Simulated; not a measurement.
## Second-order optical response of SiSO (model structure)

Aim: the second-order susceptibility of SiSO (model structure), which has no centre of inversion. The structure is a model built here, which may or may not match a known phase. It was built so: All C replaced by Si in the R3m structure of CSO.

Main program and level: unnamed code; DFT, PBE, plane-wave PAW, default files, scalar-relativistic, independent-particle optical response without local fields.

## Step 1: Set-up

It takes space group R3m (No. 160, trigonal). Conventional cell: a = 7.428 Å, b = 7.428 Å, c = 6.845 Å, α = 90.00°, β = 90.00°, γ = 120.00°. Nearest to S lie 1 Si at 1.76 Å. Nearest to Si lie 1 O at 1.33 Å and 1 S at 1.76 Å. O has 1 Si at 1.33 Å nearest. All C replaced by Si in the R3m structure of CSO. Farther neighbours and most contacts between anions are not listed.

## Step 2: Relaxation

Spectra hang on bond lengths, so the cell is first brought to its minimum.

This step: DFT, PBE, plane-wave PAW, default files, scalar-relativistic, relaxation.

Contents of input.yaml:

```yaml
crystal:
  lattice:
    - [3.71407265, 2.14432084, 2.28157977]
    - [-3.71407265, 2.14432084, 2.28157977]
    - [0.0, -4.28864168, 2.28157977]
  atoms:
    - { symbol: S, position: [0.541004, 0.541004, 0.541004] }
    - { symbol: Si, position: [0.797703, 0.797703, 0.797703] }
    - { symbol: O, position: [0.991493, 0.991493, 0.991493] }
kpoints:
  mp_grid: { grid: [5, 5, 5] }
scf:
  occupations: { method: fermi_dirac, width: 0.05 }
hamiltonian:
  xc: pbe
  pseudopotentials: { kind: paw }
output:
  forces: true
  stress: true
relax:
  f_tol: 0.02
  max_steps: 50
  cell: {}
```

Launch:

```sh
dft run input.yaml --threads 2 --pin off --max-ram 5120MiB --backend cpu --events-out ev --progress --plain --runs-dir out
```

Numbers of over 12 decimals in the logs are rounded to 6 here.

Output:

```text
Engine: dft, aarch64-unknown-linux-gnu
Pseudopotentials: kind: paw
Pseudopotential: S, paw, valence charge 6, recommended cutoff 420 eV (normal), S.paw
Pseudopotential: Si, paw, valence charge 4, recommended cutoff 420 eV (normal), Si.paw
Pseudopotential: O, paw, valence charge 6, recommended cutoff 420 eV (normal), O.paw
Functional definition: PBE
  parameter kappa = 0.804
[...]
F+E_penalty+E_count = -2104.62710993 eV   max|allowed force component| = 3.571e-3 eV/Å   (the final SCF, on the basis selected at the relaxed cell)
  cell:  # Å, volume = 40.6989 Å³
    - [2.203481, 1.272180, 2.419766]
    - [-2.203481, 1.272180, 2.419766]
    - [1.291027244092423e-16, -2.544361, 2.419766]
  atoms:
    - { symbol: S, position: [0.499901, 0.499901, 0.499901] }
    - { symbol: Si, position: [0.805225, 0.805225, 0.805225] }
    - { symbol: O, position: [1.025074, 1.025074, 1.025074] }
[key lines of the parts left out:]
SCF converged after 8 iterations
Free energy (F): -2104.627110 eV
Fermi energy:    8.039759 eV
P = ⅓ Tr σ = 0.0092 GPa (0.092 kbar)
```

It took 32 s on 2 threads of Arm Neoverse V1, shared host; peak memory 0.37 GiB.

The steps of the relaxation (22 of 24):

```csv
step,energy less that of the first step (eV),largest force component (eV/Å),pressure (GPa),volume (Å³)
1,0.0000,19.4996,19.30,109.03
2,-1.9264,7.0342,5.41,106.25
3,-2.2100,2.5131,1.18,106.41
4,-2.2776,0.4935,-0.23,100.72
5,-2.3107,0.4267,-0.84,92.94
6,-2.3631,0.9151,-1.12,81.38
8,-2.4808,0.8413,-0.55,62.02
9,-2.5314,0.2712,-1.06,54.37
10,-2.4586,2.2746,7.55,47.36
11,-2.5576,0.0541,-0.29,51.35
12,-2.5854,0.5640,-0.74,48.21
13,-2.6442,0.8024,2.45,43.61
14,-2.6694,1.1280,3.26,37.77
15,-2.5791,2.0718,-7.92,44.20
16,-2.7182,0.3305,0.24,39.85
17,-2.6846,1.3865,4.91,41.27
19,-2.7326,0.0673,0.18,40.68
20,-2.7331,0.0223,0.12,40.83
21,-2.7331,0.0044,-0.02,40.86
22*,-2.7275,0.0039,-0.20,40.86
23,-2.7279,0.0036,0.02,40.70
24*,-2.7276,0.0036,0.01,40.70
```

Relaxation steps marked * repeat the geometry before them on a plane-wave basis chosen anew for their cell, so energy and pressure can jump there. Other such steps can lie between the rows shown. Relaxation steps 10, 15, 17 were tried and not accepted.

Forces are held to the 6 operations that the run works with; a distortion that breaks them can't arise in this run.

```csv
cell as run,before,after,change
a (Å),4.858,3.511,-27.7 %
b (Å),4.858,3.511,-27.7 %
c (Å),4.858,3.511,-27.7 %
α (°),99.74,77.74,-22.1 %
β (°),99.74,77.74,-22.1 %
γ (°),99.74,77.74,-22.1 %
volume (Å³/atom),36.34,13.57,-62.7 %
```

The atoms that moved most (Å, as changes of fractional coordinates times the final cell):

```csv
atom,dx,dy,dz,length
S1,0.000,0.000,-0.298,0.298
O3,0.000,0.000,0.244,0.244
Si2,0.000,0.000,0.055,0.055
```

The relaxed structure:

```xyz
3
Lattice="2.2035 1.2722 2.4198 -2.2035 1.2722 2.4198 0.0000 -2.5444 2.4198" Properties=species:S:1:pos:R:3 pbc="T T T"
S     0.0000    0.0000    3.6289
Si    0.0000    0.0000    5.8454
O     0.0000    0.0000    7.4413
```

The relaxation ends with a largest force component of 0.0036 eV/Å and a pressure of 0.01 GPa.

## Step 3: Ground state and bands

First the ground state: is it a metal or has it a gap?

This step: DFT, PBE, plane-wave PAW, default files, scalar-relativistic, ground state.

Contents of input.yaml:

```yaml
crystal:
  lattice:
    - [2.2034810369, 1.2721803698, 2.4197662314]
    - [-2.2034810369, 1.2721803698, 2.4197662314]
    - [0.0, -2.5443607396, 2.4197662314]
  atoms:
    - { symbol: S, position: [0.4999006661, 0.4999006661, 0.4999006661] }
    - { symbol: Si, position: [0.8052251299, 0.8052251299, 0.8052251299] }
    - { symbol: O, position: [1.025074204, 1.025074204, 1.025074204] }
kpoints:
  mp_grid: { grid: [7, 7, 7] }
  band_path:
    path:
      - [[0.0, 0.0, 0.0], [0.5, 0.0, 0.0], [0.5, 0.35093864, -0.35093864]]
      - [[0.64906136, 0.5, 0.35093864], [0.5, 0.5, 0.5], [0.0, 0.0, 0.0], [0.42546932, 0.0, -0.42546932]]
      - [[0.57453068, 0.42546932, 0.0], [0.5, 0.5, 0.0], [0.57453068, 0.57453068, 0.35093864], [0.5, 0.5, 0.5]]
      - [[0.5, 0.0, 0.0], [0.64906136, 0.42546932, 0.42546932]]
    npoints: 7
scf:
  occupations: { method: fermi_dirac, width: 0.05 }
  n_extra_bands: 7
hamiltonian:
  xc: pbe
  pseudopotentials: { kind: paw }
output:
  forces: true
  stress: true
  populations: true
  write_bands: true
```

Output:

```text
[...]
Crystal: 3 atoms, lattice volume = 40.699 Å³
Basis set: ecut = 420 eV, 789 PW (Γ), exchange–correlation on 48×48×48 points (8 copies of the dense FFT grid, shifted against one another)
Bands: 15, of which v1, the nominal top of the filled ones, is band 8 counted from 1 (7 counted from 0)
[...]
k-points: 44 of 343 (time reversal used)
[...]
SCF 1 converged in 6 iterations: F = -2104.632044 eV  dr2 = 4.60e-9
[...]
SCF converged after 6 iterations
Free energy (F): -2104.632044 eV
[...]
Fermi energy:    8.044319 eV
[...]
```

The job ended after 3 s (2 threads; peak memory 0.32 GiB).

Read-outs, printed or worked out from the files:

| Item | Value |
| --- | --- |
| free energy | -2104.6320 eV |
| Fermi energy | 8.044 eV |
| gap by band count | 1.175 eV |
| electrons | 16 |
| symmetry operations | 6 |
| pressure | 0.002218 GPa |
| volume | 40.70 Å³ |
| gap on the path | 1.211 eV |
| least direct gap on the path | 1.233 eV |

There is a gap, 1.21 eV on the path. The cell is left with a pressure of 0.0 GPa and forces up to 0.01 eV/Å after its relaxation.

## Step 4: Spectrum

The spectrum is a sum over vertical transitions between filled and empty bands at the fixed density, so many empty bands are needed.

This step: DFT, PBE, plane-wave PAW, default files, scalar-relativistic, independent-particle optical response without local fields.

input.yaml, the sections that differ from step 3:

```yaml
kpoints:
  mp_grid: { grid: [7, 7, 7] }
scf:
  occupations: { method: fixed }
output:
  optics:
    e_range: [0, 20]
    de: 0.05
    sigma: 0.1
    nscf_kmesh: { grid: [9, 9, 9] }
    bands: auto
# crystal, hamiltonian: as in step 3
```

Output:

```text
[...]
Crystal: 3 atoms, lattice volume = 40.699 Å³
Basis set: ecut = 420 eV, 789 PW (Γ)
Bands: 12, of which v1, the nominal top of the filled ones, is band 8 counted from 1 (7 counted from 0)
Symmetry: 6 space group operations
[...]
k-points: 44 of 343 (time reversal used)
[...]
SCF iter   1: F=—  HF=-2104.635194 eV  |F-HF|=—  |Δ(HF+E_count)|=         —  Δρ=6.15e-3  dr2=1.76e-2  ethr=1.77e-3  ⟨swp⟩=4.7  Hψ=3082  notcnv=0  defer=82
[...]
SCF iter   9: F=-2104.632108 eV  HF=-2104.632108 eV  |F-HF|=2.27e-12  |Δ(HF+E_count)|=  1.36e-10  Δρ=1.65e-7  dr2=8.08e-12  ethr=1.00e-12  ⟨swp⟩=4.0  Hψ=2230  notcnv=0
SCF 1 converged in 9 iterations: F = -2104.632108 eV  dr2 = 8.08e-12
[...]
NSCF: frozen V_eff on 85 k-points
[...]
output.optics: what the bands over the 40 summed would add to eps1, eps2 and the energy-loss function is held between a lower and an upper bound (6 Lanczos steps). eps1, eps2 and their loss function (loss_summed_bands) are given on every row as the summed bands alone make them. Along an axis, on a row where the two bounds hold the loss function to about 1 % of the greater of itself and 0.5 % of |1/eps|, its cell (loss_completed) is given, with the completed eps1 and eps2 that it is formed of (a cell that is left empty reads nan in the table and null in the record). The two bounds hold it so along every axis on all 401 rows up to 20.000 eV. [rest of the remark cut]
SCF converged after 9 iterations
Free energy (F): -2104.632108 eV
[...]
Internal energy: -2104.632108 eV  (E = F + TS)
E sigma→0 (E₀):  -2104.632108 eV
Fermi energy:    7.396967 eV
[...]
--- Band table (eV; the first three rows and the last of 44) ---
  k-point 0: bands = [... 4 lower, 3.5094, 5.1433, 7.3394, 7.3394, 8.5719, 9.2980, 9.2980, 15.8605]
  k-point 1: bands = [... 4 lower, 3.6346, 4.7628, 6.8075, 7.0567, 9.3343, 9.5256, 10.2840, 15.6037]
  k-point 2: bands = [... 4 lower, 4.0086, 4.4980, 6.1762, 6.3404, 10.0995, 10.1536, 12.1852, 15.5262]
  k-point 43: bands = [... 4 lower, 2.5954, 3.1426, 4.7483, 5.2928, 9.7825, 13.4681, 13.7743, 18.3096]
```

The job ended after 54 s (2 threads; peak memory 0.7 GiB).

In the SCF lines HF is the Harris–Foulkes energy and dr2 the Hartree energy of the density residual, in eV; the loop may stop once dr2 is under the threshold and the program's other checks hold. Hψ counts applications of the Hamiltonian.

Read-outs, printed or worked out from the files:

- electronic dielectric constant ε∞, mean over x, y and z (by symmetry where fewer were run): 10.78
- absorption onset, first axis (α over 10⁴ cm⁻¹, or the direct gap if that lies higher): 1.233 eV
- main peak of Im epsilon, first axis: 5.911 eV
- photocurrent from vertical transitions in a film 500 nm thick on a perfect mirror (two passes), AM1.5G, no front reflection, all carriers collected: 38.11 mA/cm²
- least direct gap on the mesh: 1.233 eV
- bands summed: 40
- spectra valid up to: 38.00 eV
- program's estimate of the k-sum error in Im epsilon: 0.04 %
- electrons in the f-sum: 12.20

The Im ε has structure finer than the step of the table below, so its rows give means over 0.5 eV, whole bins alone (the curve runs from 0 to 20 eV). Peaks (eV: height): E ∥ x or y 3.20: 10.9, 4.75: 10.5, 5.90: 10.9, 7.30: 8.60; E ∥ z 4.75: 8.71, 6.20: 24.6, 9.75: 7.98.

The Im ε by photon energy; means over each step:

```csv
photon energy (eV),E ∥ x or y,E ∥ z
0.5,0,0
1.0,0.129,2.1e-4
1.5,4.42,0.121
2.0,7.39,1.57
2.5,10.1,4.20
3.0,9.98,5.29
3.5,8.63,5.81
4.0,7.45,6.34
4.5,8.60,8.38
5.0,8.03,7.12
5.5,8.86,11.5
6.0,10.5,23.7
6.5,7.81,14.5
7.0,7.37,6.02
7.5,7.76,4.59
8.0,4.65,3.95
8.5,3.84,3.83
9.0,3.94,3.59
9.5,3.72,6.70
10.0,3.63,6.75
10.5,3.24,3.75
11.0,2.76,3.11
11.5,2.62,2.45
12.0,2.48,2.09
12.5,2.19,1.84
13.0,1.95,1.53
13.5,1.57,1.25
14.0,1.41,1.10
14.5,1.24,0.991
15.0,1.01,0.798
15.5,0.918,0.799
16.0,0.850,0.777
16.5,0.753,0.719
17.0,0.702,0.627
17.5,0.662,0.598
18.0,0.677,0.565
18.5,0.570,0.578
19.0,0.546,0.641
19.5,0.503,0.616
```

## Step 5: Second-order susceptibility

The static χ(2) follows from first-order wave functions by the 2n+1 theorem, local fields included.

This step: DFT, PBE, plane-wave PAW, default files, scalar-relativistic, static second-order response by perturbation theory.

Changes to input.yaml since step 4:

```diff
@@ -16,8 +16,3 @@
   pseudopotentials: { kind: paw }
-output:
-  optics:
-    e_range: [0, 20]
-    de: 0.05
-    sigma: 0.1
-    nscf_kmesh: { grid: [9, 9, 9] }
-    bands: auto
+dielectric:
+  raman: true
```

Output:

```text
[...]
Crystal: 3 atoms, lattice volume = 40.699 Å³
Basis set: ecut = 420 eV, 789 PW (Γ), exchange–correlation on 48×48×48 points (8 copies of the dense FFT grid, shifted against one another)
Bands: 12, of which v1, the nominal top of the filled ones, is band 8 counted from 1 (7 counted from 0)
[...]
k-points: 100 of 343 (irreducible under 2 space group operations, time reversal used)
[...]
SCF 1 converged in 9 iterations: F = -2104.632044 eV  dr2 = 8.41e-12
[...]
DFPT response loops at Γ: preconditioner auto → none (the input reference at scf.mixing.eps_inf says where Resta's filter doesn't serve); β = 0.50; Broyden in place of MSR1
[...]
Bands: 9, of which v1, the nominal top of the filled ones, is band 8 counted from 1 (7 counted from 0)
k-points: 110
[...]
SCF 1 converged in 7 iterations: F = -2104.633116 eV  dr2 = 6.91e-12
[...]
SCF converged after 9 iterations
Free energy (F): -2104.632044 eV
[...]
Fermi energy:    7.396974 eV
[...]
ε∞ (high-frequency dielectric tensor):
[...]
solved inside a basis spanned on kpoints, on 10×10×10 k-points transformed towards the longest dipole: ε∞ is read to err by 5.3e-2, Z* by 5.2e-2 e (field_mesh: kpoints solves on kpoints); Z* is corrected for what the basis lacks
[...]
```

Run time: 1.8 min. Hardware: 2 threads; peak memory 0.81 GiB.

Numbers from this step:

```
largest chi(2) component at low energy : 168.1 pm/V
```

Static second-order susceptibility; symmetry ties some of these components together. Chi2, by row:

```csv
component,χ(2) (pm/V),d (pm/V)
xxy,168.1,84.03
xxz,143.1,71.57
yyy,-168.1,-84.03
yyz,143.1,71.57
zzz,37.4,18.7
```

## Step 6: What came out

* gap on the path: 1.21 eV
* least direct gap on the path: 1.23 eV
* electronic dielectric constant ε∞, mean over x, y and z (by symmetry where fewer were run) (independent particles): 10.8
* absorption onset, first axis (α over 10⁴ cm⁻¹, or the direct gap if that lies higher): 1.23 eV
* main peak of Im epsilon, first axis: 5.91 eV
* photocurrent from vertical transitions in a film 500 nm thick on a perfect mirror (two passes), AM1.5G, no front reflection, all carriers collected: 38.1 mA/cm²
* largest chi(2) component at low energy (second-order susceptibility): 168 pm/V

In words: The largest component at low energy is 168 pm/V. In the base spectrum excitons and phonon-assisted transitions are missing, and so are local fields; PBE gaps are as a rule too small, which pulls the onset down and ε∞ up. In the base run ε includes the program's bounded estimate of what the bands above those summed add.

[Logs are printed without paths, hosts, clocks, repeated set-up lines and the standing remarks that a program may print on its own settings, such as how far it seeks lower states.]

[Hosts, paths, dates, database ids (printed as entryN), source tags and the programs' standing remarks are cut or masked in the printed files.]
